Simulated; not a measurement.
# Polarisability and absorbance of two-dimensional NiHS2 (model structure), part 2 of 2

A sheet has no bulk dielectric constant, so the results for NiHS2 (model structure) are given per area. The cell was made here by substitution or stacking, whether or not such a phase is known.

DFT, PBE+U, plane-wave PAW, default files, scalar-relativistic, independent-particle optical response without local fields.

So far: The structure; Relaxation.

## (3) Ground state and bands

The self-consistent density comes first; it also tells whether there is a gap, which decides the occupations and the need for a Drude term.

This step: DFT, PBE+U, plane-wave PAW, default files, scalar-relativistic, ground state.

File input.yaml:

```yaml
crystal:
  lattice:
    - [3.5320134934, -2.8e-09, 0.0]
    - [1.7660067491, 3.0588134104, 0.0]
    - [0.0, 0.0, 31.2436791171]
  atoms:
    - { symbol: Ni, position: [0.6666666667, 0.6666666667, 0.2842077468], spin: 1.0 }
    - { symbol: S, position: [0.0, 0.0, 0.2432605692] }
    - { symbol: S, position: [0.3333333333, 0.3333333333, 0.3224016119] }
    - { symbol: H, position: [0.3333333333, 0.3333333333, 0.3660966809] }
  periodic: [true, true, false]
magnetization:
  spin_polarized: true
kpoints:
  mp_grid: { grid: [9, 9, 1] }
  band_path:
    path:
      - [0.0, 0.0, 0.0]
      - [0.0, -0.5, 0.0]
      - [0.33333333, -0.33333333, 0.0]
      - [0.0, 0.0, 0.0]
    npoints: 20
scf:
  occupations: { method: fermi_dirac, width: 0.05 }
  n_extra_bands: 8
hamiltonian:
  xc: pbe
  pseudopotentials: { kind: paw }
  hubbard: [{ species: Ni, l: d, u_eff: 6.2 }]
output:
  forces: true
  stress: true
  populations: true
  write_bands: true
```

Launch:

```bash
$ dft run input.yaml --threads 4 --pin off --max-ram 8192MiB --backend cpu --events-out ev --progress --plain --runs-dir out
```

Numbers of over 12 decimals in the logs are rounded to 6 here.

The program printed:

```text
[...]
Crystal: 4 atoms, lattice volume = 337.550 Å³
Basis set: ecut = 420 eV, 6579 PW (Γ), exchange–correlation on 48×48×432 points (8 copies of the dense FFT grid, shifted against one another)
Bands: 24, of which v1, the nominal top of the filled ones, is band 16 counted from 1 (15 counted from 0)
Symmetry: 6 space group operations
[...]
k-points: 12 of 81 (time reversal used)
[...]
Starting moments: Σ|m| = 1 μB on 1 of 4 sites
[...]
SCF iter   1: F=—  HF=-7657.993109 eV  |F-HF|=—  |Δ(HF+E_count)|=         —  Δρ=4.75e-2 (↑1.86e-2 ↓4.75e-2)  dr2=1.40e1  dr2_m=7.09e-1  M=0.621 μB ∫|m|=0.638 μB  β_m=0.30  ethr=3.10e-3  ⟨swp⟩=12.0  Hψ=4619  notcnv=0  defer=16
[...]
SCF iter  25: F=-7657.613644 eV  HF=-7657.613644 eV  |F-HF|=4.25e-8  |Δ(HF+E_count)|=   6.37e-8  Δρ=1.92e-6 (↑1.14e-6 ↓1.92e-6)  dr2=5.52e-8  dr2_m=4.52e-9  M=1.000 μB ∫|m|=1.823 μB  ethr=1.62e-10  ⟨swp⟩=3.5  Hψ=2121  notcnv=0
SCF 1 converged in 25 iterations: F = -7657.613644 eV  dr2 = 5.52e-8
[...]
NSCF: frozen V_eff on 61 k-points
SCF converged after 25 iterations
Magnetization: 1.0001 μB (16.0001 up, 14.9999 down)
Absolute magnetization: 1.8215 μB (∫|ρ↑−ρ↓|, with the PAW one-centre terms)
[...]
Per-site moments (μB) at R_I (Å): [(1.316525, 0.974616), (-0.259781, 0.993011), (0.00884628, 0.563143), (0.011103, 0.563143)]
Free energy (F): -7657.613644 eV
[...]
Internal energy: -7657.602447 eV  (E = F + TS)
E sigma→0 (E₀):  -7657.608045 eV
Entropy (-TS):   -0.011197 eV (-2.799 meV/atom)
Fermi energy:    -5.124546 eV
[...]
--- Forces (eV/Å), atoms counted from 1 ---
  atom   1  Ni    -0.00000000    -0.00000000    -0.00407315
  atom   2  S     -0.00000000    -0.00000000     0.01227674
  atom   3  S     -0.00000000     0.00000000    -0.01392794
  atom   4  H      0.00000000     0.00000000     0.00565810
  max |Σ_I F_I| component: 6.62e-5 eV/Å
--- 2D stress c σ (N/m, compression-positive) ---
       -0.005792      -0.000000       0.000000
       -0.000000      -0.005792      -0.000000
        0.000000       0.000000       0.000000
  P = ½ c Tr σ = -0.0058 N/m
--- Band table (eV; the first three rows and the last of 24) ---
  k-point 0 ↑: bands = [... 12 lower, -6.3670, -5.5714, -5.5714, -4.2723, -4.2723, -2.6590, -1.2719, -0.7433, ... 4 higher]
  k-point 1 ↑: bands = [... 12 lower, -6.4853, -6.0066, -5.7735, -4.8326, -4.3170, -2.4724, -1.0658, -0.3417, ... 4 higher]
  k-point 2 ↑: bands = [... 12 lower, -7.5282, -6.2658, -6.2523, -5.6390, -4.4096, -2.0256, -0.5069, 0.1660, ... 4 higher]
  k-point 11 ↓: bands = [... 12 lower, -7.7212, -7.6558, -6.4745, -3.4486, -3.1921, -0.4542, 0.6780, 1.6250, ... 4 higher]
  the weakly bound empty levels are not read free of the cell's end (hubbard_term)
Occupation matrices written to <dir>
--- Löwdin populations: 4 sites ---
  site symbol       q [e]    m [muB]
     0     Ni     17.1380     1.2867
     1      S      6.3913    -0.3564
     2      S      6.3255     0.0457
     3      H      0.8831     0.0223
  spilling = 0.008456 (of n_electrons = 31.000000)
```

Elapsed: 28 s, on 4 threads of Intel Xeon Platinum 8259CL at 2.50GHz (Skylake/Cascade Lake), shared host; peak memory 1.1 GiB; 93 s of CPU time.

Reading the cycles: dr2 is the Hartree energy of the density residual (eV), the measure of convergence; HF is the Harris–Foulkes estimate of the energy, which meets the free energy F at convergence.

Numbers from this step:

```
free energy            : -7657.6136 eV
Fermi energy           : -5.125 eV
magnetization          : 1.000 μB
absolute magnetization : 1.822 μB
site moments           : 1.317, -0.2598, 0.008846, 0.01110 μB
electrons              : 31
symmetry operations    : 6
gap on the path        : 0 eV
```

There are states at the Fermi level within the smearing, so the occupations stay smeared and the carriers get a Drude term. The cell is left with forces up to 0.01 eV/Å after its relaxation.

Both spins together. The electronic bands at the labelled points (eV, zero at the Fermi level; # counts the bands kept):

```
  point    #18    #19    #20    #21   #22   #23   #24   #25
      Γ  -0.45  -0.32  -0.32   0.85  0.85  2.39  2.39  2.47
halfway  -1.28  -1.02  -0.98  -0.54  0.69  1.66  2.31  3.24
      M  -2.09  -1.75  -1.25  -0.24  0.57  1.92  2.31  4.32
halfway  -2.27  -2.06  -1.29  -0.43  0.07  1.82  2.01  4.45
      K  -2.53  -2.38  -1.35  -1.06  0.05  1.68  1.93  4.57
halfway  -1.30  -1.16  -1.01  -0.16  0.06  1.82  1.95  3.47
      Γ  -0.45  -0.32  -0.32   0.85  0.85  2.39  2.39  2.47
```

## (4) Spectrum

With the density converged, the vertical transitions are summed over the zone.

This step: DFT, PBE+U, plane-wave PAW, default files, scalar-relativistic, independent-particle optical response without local fields.

input.yaml, the sections that differ from step 3:

```yaml
kpoints:
  mp_grid: { grid: [11, 11, 1] }
scf:
  occupations: { method: fermi_dirac, width: 0.1 }
output:
  optics:
    e_range: [0, 10]
    de: 0.05
    sigma: 0.1
    drude_damping: 0.03
    nscf_kmesh: { grid: [21, 21, 1] }
    bands: { spectra_wanted_up_to: 10 }
# crystal, magnetization, hamiltonian: as in step 3
```

The program printed:

```text
[...]
Crystal: 4 atoms, lattice volume = 337.550 Å³
Basis set: ecut = 420 eV, 6579 PW (Γ)
Bands: 20, of which v1, the nominal top of the filled ones, is band 16 counted from 1 (15 counted from 0)
Symmetry: 6 space group operations
[...]
k-points: 16 of 121 (time reversal used)
[...]
Starting moments: Σ|m| = 1 μB on 1 of 4 sites
[...]
SCF iter   1: F=—  HF=-7658.021033 eV  |F-HF|=—  |Δ(HF+E_count)|=         —  Δρ=4.78e-2 (↑1.84e-2 ↓4.78e-2)  dr2=1.41e1  dr2_m=7.28e-1  M=0.567 μB ∫|m|=0.586 μB  β_m=0.30  ethr=3.10e-3  ⟨swp⟩=12.0  Hψ=5004  notcnv=0
[...]
SCF iter  14: F=—  HF=-7657.603569 eV  |F-HF|=—  |Δ(HF+E_count)|=   1.17e-2  Δρ=8.64e-4 (↑8.64e-4 ↓4.45e-4)  dr2=5.83e-3  dr2_m=1.49e-4  M=1.005 μB ∫|m|=1.660 μB  β_m=0.30  ethr=6.60e-7  ⟨swp⟩=3.5  Hψ=1591  notcnv=0
[...]
spin-set hold released at iteration 14 (site moments contracting): the magnetisation degrees of freedom join the quasi-Newton model from the next iteration; the mixer history was flushed
SCF iter  15: F=—  HF=-7657.613053 eV  |F-HF|=—  |Δ(HF+E_count)|=   9.48e-3  Δρ=2.26e-3 (↑2.43e-4 ↓2.26e-3)  dr2=2.04e-2  dr2_m=3.55e-3  M=1.005 μB ∫|m|=1.704 μB  β_m=0.34  ethr=6.60e-7  ⟨swp⟩=3.4  Hψ=1764  notcnv=0
[...]
SCF iter  34: F=-7657.630805 eV  HF=-7657.630805 eV  |F-HF|=1.27e-11  |Δ(HF+E_count)|=  5.37e-11  Δρ=1.67e-8 (↑3.82e-9 ↓1.67e-8)  dr2=1.19e-12  dr2_m=1.92e-13  M=1.005 μB ∫|m|=1.821 μB  ethr=1.00e-12  ⟨swp⟩=4.5  Hψ=2225  notcnv=0
SCF 1 converged in 34 iterations: F = -7657.630805 eV  dr2 = 1.19e-12
[...]
WARN: output.optics: on 9 of the rows wanted, those up to 10.000 eV, the energy-loss function is not bounded in the bands left out, and is left empty along some axis. In full: what the bands over the 56 summed would add to eps1, eps2 and the energy-loss function is held between a lower and an upper bound (7 Lanczos steps). eps1, eps2 and their loss function (loss_summed_bands) are given on every row as the summed ban [...]
SCF converged after 34 iterations
Magnetization: 1.0047 μB (16.0024 up, 14.9976 down)
Absolute magnetization: 1.8188 μB (∫|ρ↑−ρ↓|, with the PAW one-centre terms)
[...]
Per-site moments (μB) at R_I (Å): [(1.318567, 0.974616), (-0.256553, 0.993011), (0.00874756, 0.563143), (0.010386, 0.563143)]
Free energy (F): -7657.630805 eV
[...]
Internal energy: -7657.584013 eV  (E = F + TS)
E sigma→0 (E₀):  -7657.607409 eV
Entropy (-TS):   -0.046792 eV (-11.698 meV/atom)
Fermi energy:    -5.131531 eV
[...]
--- Band table (eV; the first three rows and the last of 32) ---
  k-point 0 ↑: bands = [... 12 lower, -6.3445, -5.5574, -5.5574, -4.2571, -4.2571, -2.6444, -1.3069, -0.7430]
  k-point 1 ↑: bands = [... 12 lower, -6.3923, -5.8965, -5.6949, -4.6534, -4.2882, -2.5156, -1.1684, -0.4508]
  k-point 2 ↑: bands = [... 12 lower, -7.0796, -6.0949, -6.0532, -5.4167, -4.3596, -2.1954, -0.7842, -0.0063]
  k-point 15 ↓: bands = [... 12 lower, -7.7636, -7.4835, -6.4657, -3.4129, -3.1597, -0.4607, 0.6129, 1.7214]
  the weakly bound empty levels are not read free of the cell's end (hubbard_term)
Occupation matrices written to <dir>
```

It took 2.2 min on 4 threads; peak memory 3.3 GiB.

Read-outs, printed or worked out from the files:

```
magnetization                                       : 1.005 μB
absolute magnetization                              : 1.819 μB
site moments                                        : 1.319, -0.2566, 0.008748, 0.01039 μB
strongest absorbance peak                           : 9.281 eV
peak absorbance                                     : 13.23 %
bands summed                                        : 56
spectra valid up to                                 : 16.12 eV
program's estimate of the k-sum error in Im epsilon : 0.14 %
electrons in the f-sum                              : 14.50
```

The absorbance of the free sheet, E ∥ x or y has structure finer than the step of the table below, so its rows give means over 0.25 eV, whole bins alone (the curve runs from 0.3 to 10 eV). Peaks (eV: height): 0.500: 10.5, 2.850: 7.64, 4.700: 6.16, 6.700: 12.3, 7.750: 12.6, 8.600: 12.9, 9.300: 13.2.

Table of absorbance of the free sheet, E ∥ x or y by photon energy; means over each step:

```
photon energy (eV)  absorbance of the free sheet, E ∥ x or y (%)
              0.50                                          8.96
              0.75                                          4.77
              1.00                                          3.68
              1.25                                          3.20
              1.50                                          2.72
              1.75                                          1.85
              2.00                                          1.12
              2.25                                          1.20
              2.50                                          3.14
              2.75                                          5.89
              3.00                                          6.05
              3.25                                          5.32
              3.50                                          3.93
              3.75                                          2.69
              4.00                                          3.05
              4.25                                          3.98
              4.50                                          5.55
              4.75                                          5.02
              5.00                                          2.88
              5.25                                          2.95
              5.50                                          3.00
              5.75                                          3.01
              6.00                                          2.85
              6.25                                          3.92
              6.50                                          8.01
              6.75                                          10.7
              7.00                                          7.90
              7.25                                          8.01
              7.50                                          9.46
              7.75                                          12.1
              8.00                                          11.3
              8.25                                          11.2
              8.50                                          12.3
              8.75                                          11.8
              9.00                                          11.2
              9.25                                          12.9
              9.50                                          12.2
              9.75                                          11.7
```

The Im polarisability per area, E ∥ x or y has structure finer than the step of the table below, so its rows give means over 0.5 eV, whole bins alone (the curve runs from 0.3 to 10 eV). Peaks (eV: height): 0.45: 40.6.

The Im polarisability per area, E ∥ x or y by photon energy; means over each step:

photon energy (eV), Im polarisability per area, E ∥ x or y (Å) and a bar from the least value:
```
      1.0        6.2 ##############################
      1.5        3.0 #############
      2.0        1.0 #
      2.5        2.0 ######
      3.0        3.5 ###############
      3.5        1.9 ######
      4.0        1.2 ##
      4.5        2.0 #######
      5.0        1.1 #
      5.5        0.9 
      6.0        0.8 
      6.5        2.2 ########
      7.0        2.0 #######
      7.5        2.3 ########
      8.0        2.6 ##########
      8.5        2.5 ##########
      9.0        2.3 ########
      9.5        2.3 #########
```

Table of Re polarisability per area, E ∥ x or y by photon energy:

```csv
photon energy (eV),"Re polarisability per area, E ∥ x or y (Å)"
0.5,-12.9
1.0,-6.02
1.5,-2.61
2.0,-0.204
2.5,2.07
3.0,-0.184
3.5,-0.506
4.0,0.594
4.5,0.414
5.0,0.295
5.5,0.830
6.0,1.29
6.5,2.25
7.0,0.833
7.5,1.31
8.0,0.509
8.5,0.364
9.0,0.0348
9.5,-0.533
10.0,-0.623
```

## (5) Results

```yaml
gap_on_the_path: 0 eV
strongest_absorbance_peak: 9.28 eV
peak_absorbance: 13.2 %
```

In words: At this level (PBE+U, independent particles) the NiHS2 sheet is metallic or nearly so and absorbs 1.1 % of green light at normal incidence. In the base run the highest peak of the absorbance, the carriers’ rise at the lowest energies apart, is 13.2 % of normally incident light, at 9.28 eV (E ∥ x, up to 10 eV). The carriers' damping of 0.03 eV is typed, not computed; it shapes the response at the lowest energies. The magnetic state comes from one start and need not be the lowest. In the base run the cell is 31.2 Å high, and the in-plane polarisability is (ε − 1) times that height over 4π; a run in another cell uses its own height. The Fermi-Dirac width of 0.1 eV acts as an electron temperature of 1200 K in the carriers' term.

[Logs are printed without paths, hosts, clocks, repeated set-up lines and the standing remarks that a program may print on its own settings, such as how far it seeks lower states.]

[Hosts, paths, dates, database ids (printed as entryN), source tags and the programs' standing remarks are cut or masked in the printed files.]
